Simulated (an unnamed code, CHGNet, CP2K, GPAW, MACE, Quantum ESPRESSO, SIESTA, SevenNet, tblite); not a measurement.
# Running BPO4 (I-4) (96 atoms) with CP2K, part 2 of 2

Wanted: CP2K inputs and outputs for BPO4 (I-4) (96 atoms), checked against a plane-wave reference.

Program: CP2K 2026.2; the method stands at each step. Banners, paths, timers and routine set-up lines are dropped from the logs unmarked, and long logs keep their key lines alone; longer cuts are marked.

So far. Step 2 (PBE, DZVP-MOLOPT-SR, 600/50 Ry, OT CG): Forces lie 7.6 % from the reference's; the SCF took 64 steps. Step 3 (GFN1-xTB, OT DIIS): Against the first run (7.6 %), the force difference from the reference is 17 % (42 SCF steps against 64); the model has changed, so this is no error of the program alone.

The database entry behind the starting cell is an old determination (1934), so it need not match the best structure at ambient conditions.

**4. PBE, SZV-MOLOPT-SR, 600/50 Ry, OT CG**

Method: Kohn-Sham DFT, PBE, GTH-PBE pseudopotentials, Gaussian and plane waves, SZV-MOLOPT-SR-GTH, orbital transformation.

File input.inp:

```
&GLOBAL
  PROJECT cell
  RUN_TYPE ENERGY_FORCE
  PRINT_LEVEL LOW
&END GLOBAL
&FORCE_EVAL
  METHOD QS
  STRESS_TENSOR ANALYTICAL
  &DFT
    BASIS_SET_FILE_NAME BASIS_MOLOPT
    POTENTIAL_FILE_NAME GTH_POTENTIALS
    &MGRID
      CUTOFF 600
      REL_CUTOFF 50
      NGRIDS 5
    &END MGRID
    &QS
      EPS_DEFAULT 1.0E-12
    &END QS
    &SCF
      SCF_GUESS ATOMIC
      EPS_SCF 1.0E-06
      MAX_SCF 30
      &OT
        MINIMIZER CG
        PRECONDITIONER FULL_ALL
        ENERGY_GAP 0.001
      &END OT
      &OUTER_SCF
        EPS_SCF 1.0E-06
        MAX_SCF 8
      &END OUTER_SCF
      &PRINT
        &RESTART OFF
        &END RESTART
      &END PRINT
    &END SCF
    &XC
      &XC_FUNCTIONAL PBE
      &END XC_FUNCTIONAL
    &END XC
    &PRINT
      &MULLIKEN ON
      &END MULLIKEN
      &LOWDIN ON
      &END LOWDIN
      &MO_CUBES
        NHOMO 1
        NLUMO 4
        WRITE_CUBE F
      &END MO_CUBES
    &END PRINT
  &END DFT
  &SUBSYS
    &CELL
      A 8.66400 0.00000 0.00000
      B 0.00000 8.66400 0.00000
      C 0.00000 0.00000 13.28000
    &END CELL
    &COORD
[... 96 atom lines left out: the same atoms as in the first run ...]
    &END COORD
    &KIND B
      BASIS_SET SZV-MOLOPT-SR-GTH-q3
      POTENTIAL GTH-PBE-q3
    &END KIND
    &KIND P
      BASIS_SET SZV-MOLOPT-SR-GTH-q5
      POTENTIAL GTH-PBE-q5
    &END KIND
    &KIND O
      BASIS_SET SZV-MOLOPT-SR-GTH-q6
      POTENTIAL GTH-PBE-q6
    &END KIND
  &END SUBSYS
  &PRINT
    &FORCES ON
    &END FORCES
    &STRESS_TENSOR ON
    &END STRESS_TENSOR
  &END PRINT
&END FORCE_EVAL
```

The run is started by

```bash
> OMP_NUM_THREADS=2 cp2k.psmp -i input.inp > output.txt
```

Numbers of over 12 decimals in the logs are rounded to 6 here.

The log of the run:

```text
CP2K| version string:                                       CP2K version 2026.2
 CP2K| Input file name                                                 input.inp
 GLOBAL| Basis set file name                                        BASIS_MOLOPT
 GLOBAL| Potential file name                                      GTH_POTENTIALS
 GLOBAL| Run type                                                   ENERGY_FORCE
 GLOBAL| Total number of message passing processes                             1
 GLOBAL| Number of threads for this process                                    2
[... lines left out ...]
 Number of electrons:                                                        512
[... lines left out ...]
  Step     Update method    Convergence         Total energy    Change
[... lines left out ...]
  Total energy:                                             -1171.076402
[... lines left out ...]
  Step     Update method    Convergence         Total energy    Change
[... lines left out ...]
  *** SCF run converged in     5 steps ***
[... lines left out ...]
  Total energy:                                             -1171.077257
[... lines left out ...]
  outer SCF loop converged in   2 iterations or   68 steps
[... lines left out ...]
 Fermi Energy [eV] :    3.480443
  Using OT eigensolver for additional unoccupied orbitals spin            1
  Lowest Eigenvalues of the unoccupied subspace spin            1
 OT| Eigensolver reached convergence in 73 iterations
       0.39525664      0.41691163      0.41763808      0.42023527
 HOMO - LUMO gap [eV] :    7.275037
 ENERGY| Total FORCE_EVAL ( QS ) energy [hartree]          -1171.077257
 FORCES| Atomic forces [hartree/bohr]
 FORCES|   Atom     x               y               z               |f|
 FORCES|      1 -2.04094563E-02  1.21323177E-03 -1.15422211E-02   2.34785158E-02
 FORCES|      2 -2.87320388E-02  4.10870200E-02  6.87989828E-02   8.51291566E-02
 FORCES|      3 -4.38845124E-02 -2.00396717E-02  1.55188844E-02   5.06781476E-02
[...]
FORCES|     95  5.85393209E-02 -6.93602464E-02 -4.10854433E-02   9.96278552E-02
 FORCES|     96 -1.74916769E-02  5.78667816E-02 -6.57707675E-03   6.08093834E-02
 FORCES| Sum    -3.61912852E-03 -6.62082862E-03 -1.12839528E-02
 FORCES| Total atomic force                                       1.35742791E-02
 STRESS| Analytical stress tensor [bar]
 STRESS|                        x                   y                   z
 STRESS|      x        5.73083926981E+05  -7.46929738230E+03   5.47943913085E+03
 STRESS|      y       -7.46929738230E+03   5.63596576929E+05   2.59298195253E+04
 STRESS|      z        5.47943913085E+03   2.59298195253E+04   5.21939926135E+05
 STRESS| 1/3 Trace                                             5.52873476682E+05
```

Compared with the plane-wave run:

```
r.m.s. force component                           : 2.897 eV/Å
r.m.s. difference of force components            : 2627 meV/Å
longest difference of force vectors              : 8284 meV/Å
force difference over r.m.s. force               : 202 %
slope of forces against the reference's          : 0.9412
correlation of force components                  : 0.4225
gap (highest filled to lowest empty level) : 7.275 eV
gap difference                                   : 0.1123 eV
pressure                                         : 55.29 GPa
pressure difference                              : 45.97 GPa
```

This is a coarse setting, run to see what it loses.

Against the first run (7.6 %), the force difference from the reference is 202 %, with 384 basis functions against 1248: the smaller basis costs accuracy.

The difference per atom is largest on O (5.5 eV/Å on average, against 1.1 on P). The forces add up to 0.70 eV/Å instead of zero, usually a sign of too coarse a grid.

**5. All runs compared**

Differences are against the plane-wave reference, forces as r.m.s. over components; share is that over the reference's r.m.s. force, slope the least-squares factor from reference forces to these. Total energies of different programs have different zeros and aren't compared.

```tsv
run	Δ force, r.m.s. (meV/Å)	share (%)	slope	Δ pressure (GPa)	Δ gap (eV)
reference	-	-	-	-	-
CP2K PBE, DZVP-MOLOPT-SR, 600/50 Ry, OT CG	99.0	7.61	1.026	1.21	0.215
CP2K GFN1-xTB, OT DIIS	216	16.6	0.914	0.746	-
CP2K PBE, SZV-MOLOPT-SR, 600/50 Ry, OT CG (coarse)	2627	202	0.941	46.0	0.112
```

Rows marked coarse were listed beforehand as settings not expected to be converged; some can still land near the reference.

Mean charges by element (e), by run and scheme:

```tsv
run	scheme	B	P	O
reference	Löwdin	+0.62	+2.25	-0.59
CP2K PBE, DZVP-MOLOPT-SR, 600/50 Ry, OT CG	Mulliken	+0.22	+0.85	-0.27
CP2K GFN1-xTB, OT DIIS	Mulliken	+0.87	+0.53	-0.35
```

The reference's Löwdin charges lack the electrons that the projection spills, 0.082 e an atom on average.

A second geometry, displaced anew (every atom was moved at random, 0.08 Å r.m.s. a Cartesian component), gives an energy difference that all programs can be tested on. The reference puts it at 372.7 meV/atom.

```tsv
run	energy less the first geometry's (meV/atom)	error (meV/atom)	force share at the second geometry (%)
CP2K PBE, DZVP-MOLOPT-SR, 600/50 Ry, OT CG	373.9	1.25	2.28
CP2K PBE, SZV-MOLOPT-SR, 600/50 Ry, OT CG	485.4	113	59.5
```

**6. Results**

| Property | Result |
| --- | --- |
| nearest in forces | CP2K PBE, DZVP-MOLOPT-SR, 600/50 Ry, OT CG, 7.6 % |

**Reading.** The PBE run in local orbitals, coarse settings apart, differs by 7.6 % (CP2K PBE, DZVP-MOLOPT-SR, 600/50 Ry, OT CG); basis, grid and potentials can all enter. Tight binding differs by 17 % (CP2K GFN1-xTB, OT DIIS); it is another model, with fitted parameters of its own, and the xTB methods hold dispersion. Runs with settings chosen to be coarse differ by 202 % (CP2K PBE, SZV-MOLOPT-SR, 600/50 Ry, OT CG), their programs' other errors included. At the same functional, gaps differ from the reference's 7.16 eV by between +0.11 and +0.21 eV. These are spacings on the run's k-points, which needn't hold the band edges. In pressure, CP2K PBE, SZV-MOLOPT-SR, 600/50 Ry, OT CG misses by +46.0 GPa, at the same functional. Charges hang on model, scheme and program or settings: among these rows the mean for P runs from +0.53 to +2.25 e. The energy difference between the two geometries, 373 meV/atom in the reference, is met best by CP2K PBE, DZVP-MOLOPT-SR, 600/50 Ry, OT CG (+1.25) and worst by CP2K PBE, SZV-MOLOPT-SR, 600/50 Ry, OT CG (coarse) (+113). Periodic xTB results under one method name differ between programs and library versions. The published positions, changed by the recipe (random displacements or longer bonds to H), lie far from the minimum at this level of theory. The reference's pressure of 9.3 GPa belongs to a cell and atoms that aren't relaxed at this level. The electronic-structure runs sample only Γ, in a cell whose shortest periodic width is 9 Å.

[Also dropped from logs without a mark: logging warnings of Python, and SIESTA's first energy breakdown and zero terms.]

[Logs are printed without paths, hosts, clocks, repeated set-up lines and the standing remarks that a program may print on its own settings, such as how far it seeks lower states.]

[Hosts, paths, dates, database ids (printed as entryN), source tags and the programs' standing remarks are cut or masked in the printed files.]

[This study's Quantum ESPRESSO runs used version 7.5.]
